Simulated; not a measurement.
# Na_Zn (+1) in a 72-atom cell of ZnO (P6_3mc), part 2 of 2

One charge state (+1) of a substitutional impurity in ZnO (P6_3mc), run in a cell of 72 host atoms with 1 Zn taken out and 1 Na put in.

Plane-wave PAW DFT, r2SCAN; relaxation and single points of a defect supercell at fixed charge in a uniform background.

So far: The structure; Geometry, r2SCAN.

## 2. Geometry, r2SCAN (continued)

Level of this step: plane-wave PAW DFT, r2SCAN; relaxation of all atoms of a defect supercell at fixed charge in a uniform background; PAW set soft_1.

The steps of the relaxation:

```tsv
step	energy less that of the first step (eV)	largest force component (eV/Å)
1	0.0000	3.6271
2	-1.2495	2.1509
3	-2.1709	0.1511
4	-2.1825	0.0347
5	-2.1835	0.0156
```

The atoms that moved most (Å, from the sites as typed, ahead of the random displacement, the mean shift of all atoms taken out):

```tsv
atom	dx	dy	dz	length
O35	0.177	-0.104	-0.076	0.219
O40	0.004	0.000	0.215	0.215
O43	-0.007	0.192	-0.077	0.207
O11	-0.166	-0.088	-0.078	0.203
O39	0.016	-0.010	0.033	0.038
O47	-0.001	0.019	0.032	0.038
O15	-0.017	-0.007	0.033	0.037
Zn54	0.007	-0.005	-0.022	0.023
```

The largest force component ends at 0.0156 eV/Å, within the tolerance of 0.02 eV/Å. The energy fell by 2.18 eV, counted from the randomly displaced start.

Neighbours of Na38 at the end:

```tsv
atom	distance (Å)
O11	2.176
O43	2.177
O35	2.181
O40	2.199
Zn33	3.217
Zn41	3.223
Zn9	3.225
Zn37	3.226
Zn45	3.227
Zn13	3.228
O36	3.229
Zn70	3.232
Zn6	3.233
Zn46	3.237
Zn14	3.238
Zn62	3.238
```

## 3. Single point

Defect states can disperse in a cell of this size, so the energy is taken again at a 2×2×2 shifted mesh, on the relaxed structure. This run also reports how far each state near the gap is spread.

The sampling is now a 2×2×2 shifted mesh.

File qp1.point/input.yaml:

```yaml
crystal:
  checkpoint: "../qp1.relax.run"
  host: checkpoint
total_charge: 1
basis:
  ecutwfc: 500
  xc_grid: 2
hamiltonian:
  xc: r2scan
  pseudopotentials: { kind: paw, paw: { folder: soft_1 } }
kpoints:
  mp_grid: { grid: [2, 2, 2], shift: [0.5, 0.5, 0.5] }
scf:
  occupations: { method: fermi_dirac, width: 0.01 }
  max_iter: 100
output:
  forces: true
  eigenvalues: true
  charged_corrections:
    epsilon: [5.3, 5.3, 5.34]
    static_epsilon: [10.07, 10.07, 10.93]
    defect_position: [0.444444, 0.555556, 0.500209]
  eigenstates: { localisation: true }
  populations: true
  band_densities: [{ bands: [v1, v1] }, { bands: [c1, c1] }]
  write_density: true
  write_potential: true
  volumetric_format: npy
  elf: true
checkpoint:
  read: "../qp1.relax.run"
  write: "../qp1.point.run"
  compress: false
  write_wavefunctions: false
  write_every: 100000
```

Command:

```bash
$ dft run input.yaml --threads 8 --pin off --max-ram 15073MiB --backend cpu --events-out ev --progress --plain --runs-dir out
```

Numbers of over 12 decimals in the logs are rounded to 6 here.

Log:

```text
[...]
crystal.checkpoint: the structure is that of <dir>, a `relax` run, at its step 5: its result, under r2scan at a charge of 1 e; 72 atoms read, 0 with a starting moment; crystal.structure_sha256 for this input is
[...]
Crystal: 72 atoms, lattice volume = 850.248 Å³
Basis set: ecut = 500 eV, 21561 PW (Γ), exchange–correlation on 144×144×160 points (8 copies of the dense FFT grid, shifted against one another)
Bands: 394, of which v1, the nominal top of the filled ones, is band 322 counted from 1 (321 counted from 0)
Symmetry: 1 space group operations
[...]
k-points: 4 of 8 (time reversal used)
[...]
Stability of the state it starts from, as read at its close in the unpolarized treatment: not read negative (Ritz values of 1 − χ₀K, real part plus size of imaginary part, from 1.0 to 1.1, by its mixing steps under no symmetry)
[...]
SCF iter  16: F=-138385.447943 eV  HF=-138385.447943 eV  |F-HF|=6.07e-8  |Δ(HF+E_count)|=   1.41e-8  Δρ=2.46e-6  dr2=6.56e-8  dr2_τ=9.78e-10  ethr=1.55e-11  ⟨swp⟩=7.0  Hψ=9005  notcnv=0
SCF 1 converged in 16 iterations: F = -138385.447943 eV  dr2 = 6.56e-8
[...]
SCF converged after 16 iterations
Free energy (F): -138385.447943 eV
[...]
Internal energy: -138385.437198 eV  (E = F + TS)
E sigma→0 (E₀):  -138385.442570 eV
Entropy (-TS):   -0.010744 eV (-0.149 meV/atom)
Fermi energy:    6.620116 eV
[...]
--- Forces (eV/Å), atoms counted from 1 ---
  atom   1  Zn     0.06336419    -0.00769555     0.01244377
  atom   2  Zn     0.00195557     0.01175056     0.00515786
  [... 8 atoms left out ...]
  atom  11  O      0.03860478    -0.07068807     0.00993587
  [... 1 atom left out ...]
  atom  13  Zn    -0.00513682     0.03517133     0.01209626
  [... 19 atoms left out ...]
  atom  33  Zn     0.04484931    -0.01348106     0.03673228
  [... 1 atom left out ...]
  atom  35  O     -0.02768155     0.01668569    -0.01890818
  [... 1 atom left out ...]
  atom  37  Zn     0.01740820    -0.00153004    -0.00969506
  atom  38  Na     0.02411037    -0.01096748    -0.00139065
  [... 1 atom left out ...]
  atom  40  O     -0.02797980    -0.00216579     0.02234202
  atom  41  Zn     0.02400772    -0.02645793     0.01057001
  [... 1 atom left out ...]
  atom  43  O      0.08209569    -0.01355980    -0.01070472
  [... 1 atom left out ...]
  atom  45  Zn    -0.02798550    -0.00075844     0.01335963
  [... 27 atoms left out ...]
  max |Σ_I F_I| component: 2.19e-2 eV/Å
[...]
F Makov-Payne    = n/a  (the rows are of the electrons' constant alone; dft place-levels tells what screens the charge)
[...]
--- Band table (eV) ---
[...]
[... further k-points left out ...]
--- Löwdin populations: 72 sites ---
  site symbol       q [e]
     0     Zn     10.5062
     1     Zn     10.5054
  [... 8 atoms left out ...]
    10      O      7.2709
  [... 1 atom left out ...]
    12     Zn     10.4994
  [... 19 atoms left out ...]
    32     Zn     10.4964
  [... 1 atom left out ...]
    34      O      7.2689
  [... 1 atom left out ...]
    36     Zn     10.4992
    37     Na      8.3047
  [... 1 atom left out ...]
    39      O      7.2816
    40     Zn     10.4969
  [... 1 atom left out ...]
    42      O      7.2707
  [... 1 atom left out ...]
    44     Zn     10.4991
  [... 27 atoms left out ...]
  spilling = 0.008910 (of n_electrons = 644.000000)
--- Band densities, each state counted as filled ---
  window                                       electrons  max residual (eV)  cut levels
  bands: [v1, v1]                               2.000000             8.0e-9           0
  bands: [c1, c1]                               2.000000             1.1e-5           0
```

Elapsed: 2.9 min, on 8 threads of Arm Neoverse V1, shared host; peak memory 7.6 GiB.

Under r2SCAN at a 2×2×2 shifted mesh the largest force component on this structure is 0.08 eV/Å.

States next to the filling edge at the first k-point, on the run's own zero (eigenstates.tsv). The participation number counts the atoms that a state is spread over, of 72; bands count from 0.

```tsv
spin	band	energy (eV)	occupation	participation	largest share on	share
both	317	6.341	2.00	50.3	O40	0.05
both	318	6.366	2.00	53.0	O43	0.04
both	319	6.373	2.00	48.5	O11	0.06
both	320	6.442	2.00	40.2	O35	0.06
both	321	6.524	2.00	54.1	O40	0.04
both	322	6.608	1.54	42.4	O35	0.07
both	323	9.496	0.00	70.4	O24	0.02
both	324	10.341	0.00	59.0	Zn29	0.02
both	325	10.423	0.00	58.9	Zn34	0.03
both	326	10.666	0.00	68.3	Zn1	0.02
both	327	11.270	0.00	56.9	O32	0.03
```

Löwdin populations of the atoms near the centre, and their excess over far atoms of the same element, which can also hold differences between inequivalent host sites (the log counts sites from 0):

```tsv
atom	distance from the centre (Å)	electrons	excess
Na38	0.01	8.305	-
O43	2.18	7.271	-0.022
O11	2.18	7.271	-0.022
O35	2.19	7.269	-0.024
O40	2.19	7.282	-0.011
Zn45	3.22	10.499	-0.006
Zn13	3.22	10.499	-0.006
Zn37	3.22	10.499	-0.006
```

ELF in the ac plane at fractional y = 0.556, through the centre, with atoms of Zn and O and Na within 0.45 Å of it. It is the smooth field of the valence electrons, not physical close to the nuclei.

Ten even steps from '_' (0.00) to '@' (0.79), each cell a mean:
```
....______..--**++::..______..--**++::..______..--**++
::..........++##**::..........==##**--..........==##**
::..........--====::__........--====::..........--++==
..__________......____....____......____________......
....----::..........--**##++::..........----::........
::**@@@@%%--......::%%@@@@@@++......::**@@@@%%==......
==@@@@%%@@##::....==@@##**@@%%::....==@@@@##@@##::....
++@@##**@@%%--....++@@@@%%@@%%--....++@@%%**@@%%--....
==%%@@@@@@**::__..--##@@@@%%**::__..==%%@@@@@@**::__..
..::------::..______........________..::------::______
....____......______::++**==..____......____..........
..________....::..__++++==**--__::::....______..::--::
::..______..--++==__==**++**::..++==::..______..--**++
--........::++**++..__====::__--****--..........==##**
::........::--====..__________::====::..........--++==
..__________......____________........__________......
....----::............--==::............::--::........
::**%%@@##--......::**%%@@%%==........++%%@@##--......
==@@@@%%@@##::....--@@@@%%@@##::....--@@@@%%@@##::....
**@@##**@@%%::....++@@##**@@%%--....++@@%%++@@%%--....
==%%@@@@@@**::__..==%%@@@@@@**::__..==%%@@@@@@**::__..
..----==--::______..::--==--::______..::--==--::..____
....____..............____..............____......____
..________..::--::....______....--::....______....--::
```
Columns run along a (9.7 Å), rows up along c (10.4 Å). Atoms in or near the plane, at fractional coordinates: Zn at (0.11, 0.00), O at (0.11, 0.19), Zn at (0.11, 0.50), O at (0.11, 0.69), Zn at (0.44, 0.00), O at (0.44, 0.19), Na at (0.44, 0.50), O at (0.44, 0.71), Zn at (0.78, 0.00), O at (0.78, 0.19), Zn at (0.78, 0.50), O at (0.78, 0.69).

Valence density in the ac plane at fractional y = 0.556, through the centre, with atoms of Zn and O and Na within 0.45 Å of it. It is the smooth field of the valence electrons, not physical close to the nuclei.

Values in e/Å³, 13 rows by 16 columns, each cell a mean:
```
 0  6  4  0  0  0  3  8  1  0  0  1  8  2  0  0
 0  0  0  0  0  0  0  0  0  0  0  0  0  0  0  0
 0  0  0  0  0  0  0  1  0  0  0  0  0  0  0  0
 1  4  3  0  0  0  3  5  1  0  0  1  4  2  0  0
 0  3  2  0  0  0  1  2  0  0  0  1  3  1  0  0
 0  2  2  0  0  0  1  2  0  0  0  1  3  1  0  0
 1 14 11  0  0  0  5 13  1  0  0  2 19  4  0  0
 0  1  1  0  0  0  0  1  0  0  0  0  1  0  0  0
 0  0  0  0  0  0  0  0  0  0  0  0  0  0  0  0
 0  1  1  0  0  0  1  1  0  0  0  0  1  1  0  0
 1  5  4  0  0  0  3  5  1  0  0  1  6  2  0  0
 0  1  1  0  0  0  1  1  0  0  0  0  1  1  0  0
 1 11  8  0  0  0  5 13  1  0  0  1 15  3  0  0
```
Columns run along a (9.7 Å), rows up along c (10.4 Å). Atoms in or near the plane, at fractional coordinates: Zn at (0.11, 0.00), O at (0.11, 0.19), Zn at (0.11, 0.50), O at (0.11, 0.69), Zn at (0.44, 0.00), O at (0.44, 0.19), Na at (0.44, 0.50), O at (0.44, 0.71), Zn at (0.78, 0.00), O at (0.78, 0.19), Zn at (0.78, 0.50), O at (0.78, 0.69).

Electrostatic potential energy in the ac plane at fractional y = 0.556, through the centre, with atoms of Zn and O and Na within 0.45 Å of it. With pseudopotentials it is smooth inside the atoms' cores, unlike the true potential.

Ten even steps from '0' (-52 eV) to '9' (11 eV), each cell a mean:
```
841027999840026999841026999
985569999985568999986568999
999999999999999999999999999
999999999999999999999999999
999999999999999999999999999
998899888996579988998899888
974359988973248988974359988
963249999984359999973248999
996579999999899999996579999
998889999999999999998889999
963248999985469999963248999
830016999960028999840016999
841027999971038999841026999
986569999997789999986569999
999999999999999999999999999
999999999999999999999999999
999999999999999999999999999
998899888998899988998899888
974359988974359988974358988
963249999973248999973248999
986579999996579999996579999
998889999998889999998889999
963248999963258999963248999
830016999830016999830016999
```
Columns run along a (9.7 Å; values clipped at the 3rd and 97th percentile), rows up along c (10.4 Å). Atoms in or near the plane, at fractional coordinates: Zn at (0.11, 0.00), O at (0.11, 0.19), Zn at (0.11, 0.50), O at (0.11, 0.69), Zn at (0.44, 0.00), O at (0.44, 0.19), Na at (0.44, 0.50), O at (0.44, 0.71), Zn at (0.78, 0.00), O at (0.78, 0.19), Zn at (0.78, 0.50), O at (0.78, 0.69).

From the caveats of place-levels on the r2SCAN run of this state at a 2×2×2 shifted mesh, each cut to its opening words:

- charge +1: it parts from the run at its places by a charge that spreads by about 3.6 Å along one vector (1.5 Å or more is wide), by its potential at epsilon [5.3, 5.3, [...]
- charge +1: a band-filling correction moves a carrier to the host's band edge, which changes its energy by -0.145 eV
- charge +1: its displacements don't fall off away from the defect: farther atoms stand 0.01 Å off the host's places

## 4. What came out

| Item | Value |
| --- | --- |
| charge | +1 |
| total moment | none, the run has no spin polarisation |
| energy gained in the first finished relaxation of this state as set up | 2.18 eV, from the randomly displaced start |
| largest displacement from the ideal sites | 0.22 Å |
| neighbours of Na38 | O 2.18, O 2.18, O 2.18, O 2.20, Zn 3.22, Zn 3.22, Zn 3.23, Zn 3.23, Zn 3.23, Zn 3.23, O 3.23, Zn 3.23, Zn 3.23, Zn 3.24 Å |
| move of Na38 off its site | 0.01 Å |
| states at the filling edge | filled in part |

At charge +1 the cell relaxes by 2.18 eV from its start (a figure that depends in part on that start) in its first finished relaxation; after the last one (r2SCAN) atoms stand up to 0.22 Å from the ideal sites. place-levels (r2SCAN) holds charge +1 at 0 μB (lowest) and 2 μB (0.06 eV over the lowest), and puts (+1/0) at 0.00 eV (with band filling) above the valence top, with a gap of 1.23 eV. The energy fell by 2.183 eV from the randomly displaced start; against the sites as typed, O35 ends farthest off, by 0.22 Å, once the mean shift is taken out. Against a neutral run at the same places, place-levels reads the difference in charge as wide (3.60 Å where it is widest against the cell, wide from 1.46 Å); the carrier so read can be that of either run. Under r2SCAN at a 2×2×2 shifted mesh, some levels at the filling edge are filled in part, under a smearing of 0.01 eV. Under r2SCAN at a 2×2×2 shifted mesh, the place-levels run that reads this state adds a band-filling term of -0.14 eV, which it does where it finds carriers beyond a band edge of the host. What this leaves open: r2SCAN makes the gap too small and tends to spread out bound carriers.

[Logs are printed without paths, hosts, clocks, repeated set-up lines and the standing remarks that a program may print on its own settings, such as how far it seeks lower states.]

[Hosts, paths, dates, database ids (printed as entryN), source tags and the programs' standing remarks are cut or masked in the printed files.]

[A defect's name tells the site on which it was built; relaxed atoms can leave that site.]

[For some hosts the program warned that the k-mesh of the response run may be too coarse for force constants and the static dielectric constant; such warnings are not shown here.]
